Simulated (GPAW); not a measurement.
Two runs on GaAs (P6_3mc).

```xyz
4
Lattice="3.9936 0.0000 0.0000 -1.9968 3.4586 0.0000 0.0000 0.0000 6.5861" Properties=species:S:1:pos:R:3 pbc="T T T"
Ga    0.0000    2.3057    6.5861
Ga    1.9968    1.1529    3.2931
As    0.0000    2.3057    2.4633
As    1.9968    1.1529    5.7564
```

The cell and positions are those that the Materials Project relaxed with its own functionals (PBE, PBE+U or r2SCAN), kept fixed. This is not the form that GaAs usually takes at ambient conditions.

The first (GPAW, G0W0 on LDA, PAW, 3×3×2 mesh, 206 bands, screening to 100 eV, Godby-Needs plasmon pole) moved the gap on the mesh from 0.31 eV to 1.50 eV.

What gap does the second give (GPAW, G0W0 on LDA, PAW, 3×3×2 mesh, 206 bands, screening to 100 eV, multipole)?

1.52 eV, that is +0.01 eV from the first. These two treatments agree here; that need not hold for other pole counts or grids.

These stock PAW sets were not made for GW; the filled d or f shell of As and Ga lies in the frozen core, which bears on start and correction.

In the G0W0 run levels were corrected at 1 k point alone, so a gap called «on the mesh» is the least over those, and an edge elsewhere would be missed.

Measured cost of this study's runs, whether or not they are used above (GPAW, LDA, GaAs, 4 atoms, k-mesh 3×3×2, cutoff 450 eV), all on 4 MPI ranks of Arm Neoverse V2, shared host:

| run | bands | screening cutoff | frequencies | wall time |
| --- | --- | --- | --- | --- |
| states at fixed density | 216 | – | – | 16 s |
| G0W0 | 206 | 100 eV | plasmon pole | 14 s |
| G0W0 | 206 | 100 eV | – | 29 s |

Each time is that of one step. Some steps read the files of earlier runs, which need not all be listed here.

[Paths, hosts, dates, memory and timing lines, banners, echoed tables and standing remarks are left out of the program output.]

[Logs are printed without paths, hosts, clocks, repeated set-up lines and the standing remarks that a program may print on its own settings, such as how far it seeks lower states.]

[Runs of the session that timed out or met a known fault of the program may be left out.]

[Hosts, paths, dates, database ids (printed as entryN), source tags and the programs' standing remarks are cut or masked in the printed files.]
